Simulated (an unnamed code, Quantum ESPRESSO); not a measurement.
The system is CsH, space group Fm-3m.

The structure is cubic, space group Fm-3m (No. 225). The conventional cell has a = 6.094 Å, b = 6.094 Å, c = 6.094 Å, α = 90.00°, β = 90.00°, γ = 90.00°. Nearest to Cs lie 6 H at 3.05 Å. Nearest to H lie 6 Cs at 3.05 Å. Farther neighbours are not listed.

```xyz
2
Lattice="-3.0471 0.0000 3.0471 0.0000 3.0471 3.0471 -3.0471 3.0471 0.0000" Properties=species:S:1:pos:R:3 pbc="T T T"
Cs    0.0000    0.0000    0.0000
H    -3.0471    3.0471    3.0471
```

Computed with Quantum ESPRESSO 7.5: DFT LDA, scalar-relativistic, plane waves, PseudoDojo norm-conserving pseudopotentials. Run with cutoff 74 Ry, 6×6×6 k-mesh, fixed occupations, acoustic sum rule “simple”.

Degenerate modes summed, no LO-TO term.

The database entry behind the starting cell differs from later determinations by our own check (0.1 to 0.3 % short, probably kX units), so it need not match the best structure at ambient conditions.

Question: Predict the infrared spectrum.

2 atoms give 3 optical modes at Γ; symmetry groups them and decides which can show, and 1 distinct line is stronger than 1 % of the strongest. The crystal has an inversion centre, so only odd (u) modes absorb infrared light. The strongest infrared line lies at 452 cm⁻¹ (T1u).

Infrared lines, with heights relative to the strongest:

```
position (cm⁻¹)  lines merged  label  IR intensity, relative
            452             3    T1u                     100
```

Measured cost of this study's runs, whether or not they are used above (LDA, CsH, 2 atoms, k-mesh 6×6×6, cutoff 74 Ry), on shared hosts:

| program | run | q-mesh | hardware | wall time |
| --- | --- | --- | --- | --- |
| Quantum ESPRESSO's pw.x | SCF | – | 2 MPI ranks of Intel Xeon 6975P-C (Granite Rapids) | 3.7 s |
| Quantum ESPRESSO's ph.x | phonons by linear response | 2×2×2 | 2 MPI ranks of Intel Xeon 6975P-C (Granite Rapids) | 2.4 min |
| Quantum ESPRESSO's dynmat.x | zone-centre modes, IR and Raman | – | 1 thread of Intel Xeon 6975P-C (Granite Rapids) | 0.62 s |

Each time is that of one step. Some steps read the files of earlier runs, which need not all be listed here.

[Host names and launcher messages were left out of these logs when they were recorded.]

[Logs are printed without paths, hosts, clocks, repeated set-up lines and the standing remarks that a program may print on its own settings, such as how far it seeks lower states.]

[Hosts, paths, dates, database ids (printed as entryN), source tags and the programs' standing remarks are cut or masked in the printed files.]
